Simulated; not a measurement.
## Be2C (Fm-3m): V_Be-P_C, q = +1

Wanted: the geometry of V_Be-P_C at charge +1 in Be2C (Fm-3m), and the states that it brings. We take a cell of 81 host atoms with 1 site emptied and P put on another atom's site.

Method: plane-wave PAW DFT, PBE, LDA and PBEsol; relaxation and single points of a defect supercell at fixed charge in a uniform background.

## Step 1: Starting point

The cell holds 80 atoms: 53 Be, 26 C and 1 P. Cell: a = 9.182 Å, b = 9.182 Å, c = 9.182 Å, α = 60.0°, β = 60.0°, γ = 60.0°. It derives from Be2C (space group Fm-3m). Nearest the centre at fractional (0.375, 0.542, 0.375): P50 at 0.94 Å, Be13 at 1.79 Å, Be37 at 1.79 Å, Be10 at 1.79 Å, Be49 at 2.36 Å, Be46 at 2.36 Å, Be23 at 2.36 Å, C44 at 2.36 Å. The cell carries charge +1.

Structure file:

```xyz
80
Lattice="0.0000 6.4926 6.4926 6.4926 0.0000 6.4926 6.4926 6.4926 0.0000" Properties=species:S:1:pos:R:3 pbc="T T T"
Be    3.2463    3.2463    3.2463
Be    1.0821    1.0821    1.0821
C     0.0000    0.0000    0.0000
Be    5.4105    5.4105    3.2463
Be    3.2463    3.2463    1.0821
C     2.1642    2.1642    0.0000
Be    7.5747    7.5747    3.2463
Be    5.4105    5.4105    1.0821
C     4.3284    4.3284    0.0000
Be    5.4105    3.2463    5.4105
Be    3.2463    1.0821    3.2463
C     2.1642    0.0000    2.1642
Be    7.5747    5.4105    5.4105
Be    5.4105    3.2463    3.2463
C     4.3284    2.1642    2.1642
Be    9.7389    7.5747    5.4105
Be    7.5747    5.4105    3.2463
C     6.4926    4.3284    2.1642
Be    7.5747    3.2463    7.5747
Be    5.4105    1.0821    5.4105
C     4.3284    0.0000    4.3284
Be    9.7389    5.4105    7.5747
Be    7.5747    3.2463    5.4105
C     6.4926    2.1642    4.3284
Be   11.9031    7.5747    7.5747
Be    9.7389    5.4105    5.4105
C     8.6568    4.3284    4.3284
Be    3.2463    5.4105    5.4105
Be    1.0821    3.2463    3.2463
C     0.0000    2.1642    2.1642
Be    5.4105    7.5747    5.4105
Be    3.2463    5.4105    3.2463
C     2.1642    4.3284    2.1642
Be    7.5747    9.7389    5.4105
Be    5.4105    7.5747    3.2463
C     4.3284    6.4926    2.1642
Be    5.4105    5.4105    7.5747
Be    3.2463    3.2463    5.4105
C     2.1642    2.1642    4.3284
Be    7.5747    7.5747    7.5747
C     4.3284    4.3284    4.3284
Be    9.7389    9.7389    7.5747
Be    7.5747    7.5747    5.4105
C     6.4926    6.4926    4.3284
Be    7.5747    5.4105    9.7389
Be    5.4105    3.2463    7.5747
C     4.3284    2.1642    6.4926
Be    9.7389    7.5747    9.7389
Be    7.5747    5.4105    7.5747
P     6.4926    4.3284    6.4926
Be   11.9031    9.7389    9.7389
Be    9.7389    7.5747    7.5747
C     8.6568    6.4926    6.4926
Be    3.2463    7.5747    7.5747
Be    1.0821    5.4105    5.4105
C     0.0000    4.3284    4.3284
Be    5.4105    9.7389    7.5747
Be    3.2463    7.5747    5.4105
C     2.1642    6.4926    4.3284
Be    7.5747   11.9031    7.5747
Be    5.4105    9.7389    5.4105
C     4.3284    8.6568    4.3284
Be    5.4105    7.5747    9.7389
Be    3.2463    5.4105    7.5747
C     2.1642    4.3284    6.4926
Be    7.5747    9.7389    9.7389
Be    5.4105    7.5747    7.5747
C     4.3284    6.4926    6.4926
Be    9.7389   11.9031    9.7389
Be    7.5747    9.7389    7.5747
C     6.4926    8.6568    6.4926
Be    7.5747    7.5747   11.9031
Be    5.4105    5.4105    9.7389
C     4.3284    4.3284    8.6568
Be    9.7389    9.7389   11.9031
Be    7.5747    7.5747    9.7389
C     6.4926    6.4926    8.6568
Be   11.9031   11.9031   11.9031
Be    9.7389    9.7389    9.7389
C     8.6568    8.6568    8.6568
```

The host's dielectric constants go in as inputs: 6.98 for the electrons alone, 14.93 with the ions, computed on the host (DFPT, PBE).

The cell's shortest repeat is 9.2 Å.

The total moment is held at 2 μB.

## Step 2: Relaxation, PBE

Random displacements of about 0.05 Å break the site symmetry at the start, so that the relaxation can reach a distorted minimum if there is one. Forces are taken at the zone centre alone. The cell holds 1 electron fewer than the neutral one, with a uniform background that keeps it neutral on the whole. The moment is locked at 2 μB to get this spin state; other moments, where tried, are runs of their own.

File qp1_M2.relax/input.yaml:

```yaml
crystal:
  lattice:
    - [0.0, 2.16419706, 2.16419706]
    - [2.16419706, 0.0, 2.16419706]
    - [2.16419706, 2.16419706, 0.0]
  atoms:
    - { symbol: Be, position: [0.75, 0.75, 0.75] }
    - { symbol: Be, position: [0.25, 0.25, 0.25] }
    - { symbol: C, position: [0.0, 0.0, 0.0] }
  supercell: [3, 3, 3]
  defects: [{ vacancy: 40 }, { substitution: { at: 50, symbol: P } }]
total_charge: 1
basis:
  ecutwfc: 420
  xc_grid: 2
hamiltonian:
  xc: pbe
kpoints:
  mp_grid: { grid: [1, 1, 1] }
magnetization:
  spin_polarized: true
  initial_magnetization: 2
  spin_locking: { lock_magnetization: hard }
scf:
  occupations: { method: fixed }
  max_iter: 60
output:
  forces: true
  charged_corrections:
    epsilon: 6.98
    static_epsilon: 14.93
    defect_position: [0.375, 0.541667, 0.375]
relax:
  f_tol: 0.02
  max_steps: 80
  random_displacement: { amplitude: 0.05, seed: 9414 }
checkpoint:
  write: "../qp1_M2.relax.run"
  compress: false
  write_wavefunctions: true
  write_every: 100000
```

Command:

```console
dft run input.yaml --threads 2 --pin off --max-ram 3768MiB --backend cpu --events-out ev --progress --plain --runs-dir out
```

Numbers of over 12 decimals in the logs are rounded to 6 here.

Output:

```text
[... repeated set-up lines and file paths are left out, and long positions are rounded to six places ...]
Engine: dft, aarch64-unknown-linux-gnu
Pseudopotentials: kind: paw
Pseudopotential: Be, paw, valence charge 2, recommended cutoff 420 eV (normal), Be.paw
Pseudopotential: C, paw, valence charge 4, recommended cutoff 420 eV (normal), C.paw
Pseudopotential: P, paw, valence charge 5, recommended cutoff 420 eV (normal), P.paw
Functional definition: PBE
  parameter kappa = 0.804
  parameter beta = 0.066725
  exchange = pbe_x(kappa = kappa, mu = beta*pi^2/3)
  correlation = pbe_c(beta = beta)
Crystal: 80 atoms, lattice volume = 547.374 Å³
Basis set: ecut = 420 eV, 10777 PW (Γ), exchange–correlation on 128×128×128 points (8 copies of the dense FFT grid, shifted against one another)
Bands: 188, of which v1, the nominal top of the filled ones, is band 107 counted from 1 (106 counted from 0)
Symmetry: 1 space group operations
k-points: 1
Non-local potential: Be, projectors of the file, l = 0: 2, l = 1: 2, l = 2: 1
Non-local potential: C, projectors of the file, l = 0: 2, l = 1: 2, l = 2: 1
Non-local potential: P, projectors of the file, l = 0: 2, l = 1: 2, l = 2: 2
PAW form: soft (Blöchl's): semilocal exchange-correlation on the pseudo side does not see the compensation charge
PAW one-centre angular grid: Be, 110 points (default); XC on 64 Gauss nodes
PAW one-centre angular grid: C, 110 points (default); XC on 64 Gauss nodes
PAW one-centre angular grid: P, 110 points (default); XC on 64 Gauss nodes
Initial density: superposition of atomic densities (chi_scale 0.1, normalization cell, long waves kept (reshape's long-wave potential 0.18 eV rms))
Starting moments: Σ|m| = 2 μB on 80 of 80 sites
Initial wavefunctions: pseudopotential atomic-orbital guess
Functional: x = pbe(κ = 0.804, μ = 0.219515), c = pbe(β = 0.066725)
SCF iter   1: F=—  HF=-12232.663748 eV  |F-HF|=—  |Δ(HF+E_count)|=         —  Δρ=5.51e-2 (↑5.51e-2 ↓5.13e-2)  dr2=8.14e1  dr2_m=9.11e-2  M=2.000 μB ∫|m|=2.001 μB  β_m=0.30  ethr=3.10e-3  ⟨swp⟩=6.0  Hψ=1432  notcnv=0  defer=154
preconditioner: auto → Resta (q_TF=auto, 2.333 Å⁻¹)  ε∞=3.7  [insulator: Δε(μ)=0.152 eV  Ē_g=14.172 eV  n_scr=112 (ndim 8)  ℏωp=23.2 eV  f_vac=0.000  ε∞_Penn≈3.7]
spin=Collinear: Resta preconditioning applied to the charge; magnetization (m = ρ↑ − ρ↓) channel mixes plain (no charge-response kernel on spin).
SCF iter   2: F=—  HF=-12214.865852 eV  |F-HF|=—  |Δ(HF+E_count)|=    1.78e1  Δρ=3.11e-2 (↑3.11e-2 ↓2.87e-2)  dr2=2.63e1  dr2_m=4.15e-2  M=2.000 μB ∫|m|=2.015 μB  β_m=0.49  ethr=3.10e-3  ⟨swp⟩=2.0  Hψ=607  notcnv=0  defer=157
SCF iter   3: F=—  HF=-12206.973192 eV  |F-HF|=—  |Δ(HF+E_count)|=    7.89e0  Δρ=8.46e-3 (↑8.36e-3 ↓8.46e-3)  dr2=1.33e0  dr2_m=4.60e-3  M=2.000 μB ∫|m|=2.115 μB  β_m=0.74  ethr=3.10e-3  ⟨swp⟩=2.5  Hψ=452  notcnv=0  defer=154
SCF iter   4: F=—  HF=-12206.851222 eV  |F-HF|=—  |Δ(HF+E_count)|=   1.22e-1  Δρ=1.50e-3 (↑1.19e-3 ↓1.50e-3)  dr2=5.22e-2  dr2_m=4.08e-4  M=2.000 μB ∫|m|=2.223 μB  β_m=0.75  ethr=6.23e-4  ⟨swp⟩=2.0  Hψ=402  notcnv=0  defer=158
SCF iter   5: F=—  HF=-12206.856001 eV  |F-HF|=—  |Δ(HF+E_count)|=   4.78e-3  Δρ=6.47e-4 (↑4.49e-4 ↓6.47e-4)  dr2=1.14e-2  dr2_m=1.10e-4  M=2.000 μB ∫|m|=2.241 μB  β_m=0.70  ethr=2.44e-5  ⟨swp⟩=3.0  Hψ=403  notcnv=0  defer=158
SCF iter   6: F=—  HF=-12206.855906 eV  |F-HF|=—  |Δ(HF+E_count)|=   9.42e-5  Δρ=1.88e-4 (↑1.69e-4 ↓1.88e-4)  dr2=5.83e-4  dr2_m=8.24e-6  M=2.000 μB ∫|m|=2.247 μB  β_m=0.78  ethr=5.34e-6  ⟨swp⟩=2.0  Hψ=400  notcnv=0  defer=158
SCF iter   7: F=—  HF=-12206.856655 eV  |F-HF|=—  |Δ(HF+E_count)|=   7.48e-4  Δρ=4.48e-5 (↑4.47e-5 ↓4.48e-5)  dr2=3.38e-5  dr2_m=3.10e-7  M=2.000 μB ∫|m|=2.250 μB  β_m=0.79  ethr=2.73e-7  ⟨swp⟩=2.0  Hψ=541  notcnv=0  defer=158
SCF iter   8: F=—  HF=-12206.856676 eV  |F-HF|=—  |Δ(HF+E_count)|=   2.08e-5  Δρ=1.22e-5 (↑1.14e-5 ↓1.22e-5)  dr2=2.79e-6  dr2_m=4.14e-8  M=2.000 μB ∫|m|=2.251 μB  β_m=0.80  ethr=4.67e-9  ⟨swp⟩=4.0  Hψ=859  notcnv=0
SCF iter   9: F=-12206.856676 eV  HF=-12206.856676 eV  |F-HF|=1.49e-7  |Δ(HF+E_count)|=   8.47e-7  Δρ=3.93e-6 (↑3.15e-6 ↓3.93e-6)  dr2=3.35e-7  dr2_m=7.71e-9  M=2.000 μB ∫|m|=2.251 μB  ethr=1.30e-9  ⟨swp⟩=3.0  Hψ=672  notcnv=0
SCF 1 converged in 9 iterations: F = -12206.856676 eV  dr2 = 3.35e-7
  greatest PAW one-centre occupation: 0.811 electrons in one spin orbital (limit 2), on the P atom at site 49 (counted from 0), in its partial waves of l = 0
relax step   1: F+E_penalty+E_count = -12206.85667629 eV  Δ(F+E_penalty+E_count) = +0.000e0 eV  max|allowed force component| = 3.634e0 eV/Å  Δτ_max = 0.0000 Å  (9 SCF iters, dr2 threshold 1.00e-5 eV, accepted)
[... the SCF cycles and remarks between the steps are left out from here to the last step ...]
relax step   2: F+E_penalty+E_count = -12209.83420687 eV  Δ(F+E_penalty+E_count) = -2.978e0 eV  max|allowed force component| = 1.787e0 eV/Å  Δτ_max = 0.1087 Å  (6 SCF iters, dr2 threshold 1.00e-4 eV, accepted)
relax step   3: F+E_penalty+E_count = -12211.17135212 eV  Δ(F+E_penalty+E_count) = -1.337e0 eV  max|allowed force component| = 5.304e-1 eV/Å  Δτ_max = 0.2000 Å  (7 SCF iters, dr2 threshold 1.00e-4 eV, accepted)
relax step   4: F+E_penalty+E_count = -12211.26578531 eV  Δ(F+E_penalty+E_count) = -9.443e-2 eV  max|allowed force component| = 1.542e-1 eV/Å  Δτ_max = 0.1164 Å  (7 SCF iters, dr2 threshold 2.48e-5 eV, accepted)
relax step   5: F+E_penalty+E_count = -12211.29393137 eV  Δ(F+E_penalty+E_count) = -2.815e-2 eV  max|allowed force component| = 3.364e-2 eV/Å  Δτ_max = 0.0199 Å  (5 SCF iters, dr2 threshold 2.01e-6 eV, accepted)
relax step   6: F+E_penalty+E_count = -12211.29476786 eV  Δ(F+E_penalty+E_count) = -8.365e-4 eV  max|allowed force component| = 4.052e-2 eV/Å  Δτ_max = 0.0078 Å  (7 SCF iters, accepted)
SCF iter   1: F=—  HF=-12211.294767 eV  |F-HF|=—  |Δ(HF+E_count)|=         —  Δρ=1.06e-4 (↑1.06e-4 ↓1.05e-4)  dr2=4.89e-4  dr2_m=1.89e-6  M=2.000 μB ∫|m|=2.271 μB  β_m=0.30  ethr=2.22e-6  ⟨swp⟩=4.0  Hψ=702  notcnv=0  defer=158
SCF iter   2: F=—  HF=-12211.294686 eV  |F-HF|=—  |Δ(HF+E_count)|=   8.15e-5  Δρ=6.94e-5 (↑6.94e-5 ↓6.72e-5)  dr2=1.68e-4  dr2_m=7.44e-7  M=2.000 μB ∫|m|=2.271 μB  β_m=0.52  ethr=2.28e-7  ⟨swp⟩=2.0  Hψ=394  notcnv=0  defer=152
SCF iter   3: F=—  HF=-12211.294647 eV  |F-HF|=—  |Δ(HF+E_count)|=   3.86e-5  Δρ=1.53e-5 (↑1.49e-5 ↓1.53e-5)  dr2=3.62e-6  dr2_m=5.43e-8  M=2.000 μB ∫|m|=2.271 μB  β_m=0.64  ethr=7.87e-8  ⟨swp⟩=2.0  Hψ=387  notcnv=0  defer=148
SCF iter   4: F=—  HF=-12211.295047 eV  |F-HF|=—  |Δ(HF+E_count)|=   4.00e-4  Δρ=4.20e-6 (↑3.95e-6 ↓4.20e-6)  dr2=2.83e-7  dr2_m=5.39e-9  M=2.000 μB ∫|m|=2.271 μB  β_m=0.70  ethr=1.69e-9  ⟨swp⟩=2.0  Hψ=412  notcnv=0  defer=148
iter 5 did not close the SCF: its close was put off for a magnetic moment that had not settled (scf_convergence_deferred on its scf_iter line)
SCF iter   5: F=-12211.295047 eV  HF=-12211.295047 eV  |F-HF|=2.87e-9  |Δ(HF+E_count)|=   1.27e-8  Δρ=8.63e-7 (↑6.87e-7 ↓8.63e-7)  dr2=1.10e-8  dr2_m=5.50e-10  M=2.000 μB ∫|m|=2.271 μB  β_m=0.76  ethr=4.67e-11  ⟨swp⟩=3.0  Hψ=812  notcnv=0
SCF iter   6: F=-12211.295047 eV  HF=-12211.295047 eV  |F-HF|=4.26e-10  |Δ(HF+E_count)|=   1.29e-9  Δρ=2.81e-7 (↑2.49e-7 ↓2.81e-7)  dr2=1.32e-9  dr2_m=8.06e-11  M=2.000 μB ∫|m|=2.271 μB  ethr=5.13e-12  ⟨swp⟩=1.0  Hψ=789  notcnv=0
SCF 7 converged in 6 iterations: F = -12211.295047 eV  dr2 = 1.32e-9
relax step   7: F+E_penalty+E_count = -12211.29504696 eV  Δ(F+E_penalty+E_count) = -2.791e-4 eV  max|allowed force component| = 6.573e-3 eV/Å  Δτ_max = 0.0065 Å  (6 SCF iters, accepted)
NSCF: frozen V_eff on 1 k-points
the band table was solved once a step of the walk had ended and its energy, with any forces and stress, was formed, with the checks that follow a solve (2285 applications of the Hamiltonian). They found nothing against the state; [...]
SCF converged after 6 iterations
Stability checked in part: among states of this total moment the steps that led to this state did not find it unstable. No probe was made; neither looks for a lower state of another moment (fixed_total_moment; see scf.lower_state_search)
Magnetization: 2.0000 μB (108.0000 up, 106.0000 down)
Absolute magnetization: 2.2738 μB (∫|ρ↑−ρ↓|, with the PAW one-centre terms)
Spin contamination: 0.0018 ħ² per cell (⟨S²⟩ above its minimum at these occupations)
Per-site moments (μB) at R_I (Å): [(0.00344118, 0.727917), (-0.000722707, 0.767615), (0.037709, 0.765284), [... 77 left out ...]
Free energy (F): -12211.295047 eV
Harris-Foulkes:  -12211.295047 eV  (|F-HF|=4.26e-10)
Internal energy: -12211.295047 eV  (E = F + TS)
E sigma→0 (E₀):  -12211.295047 eV
Fermi energy:    9.771430 (↑ 9.728831, ↓ 9.771430) eV
--- Per-component energies (eV) ---
  E_band       = 697.778673
  E_kinetic    = 3641.020950
  E_local      = -2377.627248  (includes V_loc(G=0)·N_el)
  E_nonlocal   = 950.794772
  E_hartree    = 753.284638
  E_xc         = -2398.416851
  E_vxc        = -2764.735695  (∫ρ·V_xc dr)
  E_paw        = -6308.872057  (= ΣΔE_a)
  E_vpaw       = -258.243590  (= ΣTr[D̂ρ^β])
  E_aug_tail   = 0.000192  (compensation charges beyond the density's cutoff)
  E_ewald      = -6471.479444
  E_smearing   = -0.000000  (= −TS)
  E_closure    = 0.000000  (closes the sum)
  E_deformation_potential = 19.594535  (in the stress; not in F)
  Σ components = -12211.295047   (vs F -12211.295047, Δ=0.00e0)
--- Forces (eV/Å), atoms counted from 1 ---
  atom   1  Be     0.00308038    -0.00138620     0.00276629
  atom   2  Be    -0.00125342    -0.00279465    -0.00157340
  [... 7 atoms left out ...]
  atom  10  Be    -0.00025759     0.00138679    -0.00066197
  [... 2 atoms left out ...]
  atom  13  Be    -0.00047191     0.00117786    -0.00057286
  [... 9 atoms left out ...]
  atom  23  Be    -0.00017009     0.00001209     0.00244639
  [... 13 atoms left out ...]
  atom  37  Be    -0.00103649     0.00133165    -0.00076141
  [... 3 atoms left out ...]
  atom  41  C     -0.00450762     0.00009273    -0.00495742
  [... 2 atoms left out ...]
  atom  44  C      0.00004756     0.00421508    -0.00390258
  [... 1 atom left out ...]
  atom  46  Be     0.00205439     0.00023923    -0.00034202
  [... 2 atoms left out ...]
  atom  49  Be    -0.00126643    -0.00293562    -0.00049016
  atom  50  P      0.00230808    -0.00258967     0.00277542
  [... 17 atoms left out ...]
  atom  68  C     -0.00332472     0.00406577    -0.00028232
  [... 12 atoms left out ...]
  max |Σ_I F_I| component: 6.95e-6 eV/Å
--- Charged-cell corrections in eV (Makov–Payne, q = +1.000 e, ε = 14.930) ---
  F (periodic)     = -12211.295047  (uncorrected; the corrections below are reported, never added to it)
  E_corr1          = +0.170271  (monopole, q²α_M/2εL)
  F Makov-Payne    = -12211.124776  (F + E_corr1; no measured alignment; for a localised charge, not one spread in a band: unchecked)
  no potential alignment in this run, which stands beside a crystal: run the host's input off dft write-host-input, and read the two finished runs by dft place-levels (neither reads a slab, a wire or a sheet, whose cell leaves a vacuum)
--- Band table (eV) ---
  k-point 0 ↑: bands = ["-5.4207", "-3.8020", "-3.7930", "-3.7930", [... 180 left out ...] "19.8872", "19.9144", "20.0345", "20.0345"]
  k-point 0 ↓: bands = ["-5.3645", "-3.7378", "-3.7263", "-3.7263", [... 180 left out ...] "19.9273", "19.9751", "20.0684", "20.0685"]
--- Relaxed structure (7 steps of the walk, 7 accepted, 0 SCFs on fresh bases) ---
  F+E_penalty+E_count = -12211.29504696 eV   max|allowed force component| = 6.573e-3 eV/Å
  atoms:
    - { symbol: Be, position: [0.251349, 0.245769, 0.250191] }
    - { symbol: Be, position: [0.083697, 0.083134, 0.082542] }
    [... 7 atoms left out ...]
    - { symbol: Be, position: [0.246377, 0.566670, 0.245223] }
    [... 2 atoms left out ...]
    - { symbol: Be, position: [0.246377, 0.566659, 0.609194] }
    [... 9 atoms left out ...]
    - { symbol: Be, position: [0.065056, 0.755561, 0.423433] }
    [... 13 atoms left out ...]
    - { symbol: Be, position: [0.610342, 0.566657, 0.245230] }
    [... 3 atoms left out ...]
    - { symbol: C, position: [0.327943, 0.327926, 0.326789] }
    [... 2 atoms left out ...]
    - { symbol: C, position: [0.327931, 0.327917, 0.684840] }
    [... 1 atom left out ...]
    - { symbol: Be, position: [0.424580, 0.755565, 0.063907] }
    [... 2 atoms left out ...]
    - { symbol: Be, position: [0.424580, 0.755568, 0.423436] }
    - { symbol: P, position: [0.340298, 0.648880, 0.339151] }
    [... 17 atoms left out ...]
    - { symbol: C, position: [0.685991, 0.327912, 0.326781] }
    [... 12 atoms left out ...]
```

Run time: 74 s. Hardware: 2 threads of Arm Neoverse V1, shared host; peak memory 0.96 GiB.

The steps of the relaxation:

```tsv
step	energy less that of the first step (eV)	largest force component (eV/Å)
1	0.0000	3.6341
2	-2.9775	1.7867
3	-4.3147	0.5304
4	-4.4091	0.1542
5	-4.4373	0.0336
6	-4.4381	0.0405
7	-4.4384	0.0066
```

The atoms that moved most (Å, from the sites as typed, ahead of the random displacement, the mean shift of all atoms taken out):

```tsv
atom	dx	dy	dz	length
Be10	-0.135	-0.064	-0.135	0.202
Be13	0.064	0.135	-0.135	0.202
Be37	-0.135	0.135	0.064	0.202
Be31	-0.001	-0.160	-0.001	0.160
Be4	0.000	0.001	0.159	0.159
Be28	0.159	0.001	-0.001	0.159
Be49	0.084	0.086	0.084	0.147
Be23	0.084	-0.084	-0.086	0.147
```

The largest force component ends at 0.0066 eV/Å, within the tolerance of 0.02 eV/Å. The energy fell by 4.44 eV, counted from the randomly displaced start.

Neighbours of the ideal centre at the end:

```tsv
atom	distance (Å)
P50	0.804
Be10	1.931
Be13	1.938
Be37	1.947
C41	2.478
C44	2.483
Be23	2.484
C68	2.490
Be46	2.491
Be49	2.496
```

(Continued in part 2 of 3.)

[Logs are printed without paths, hosts, clocks, repeated set-up lines and the standing remarks that a program may print on its own settings, such as how far it seeks lower states.]

[Hosts, paths, dates, database ids (printed as entryN), source tags and the programs' standing remarks are cut or masked in the printed files.]

[A defect's name tells the site on which it was built; relaxed atoms can leave that site.]

[For some hosts the program warned that the k-mesh of the response run may be too coarse for force constants and the static dielectric constant; such warnings are not shown here.]
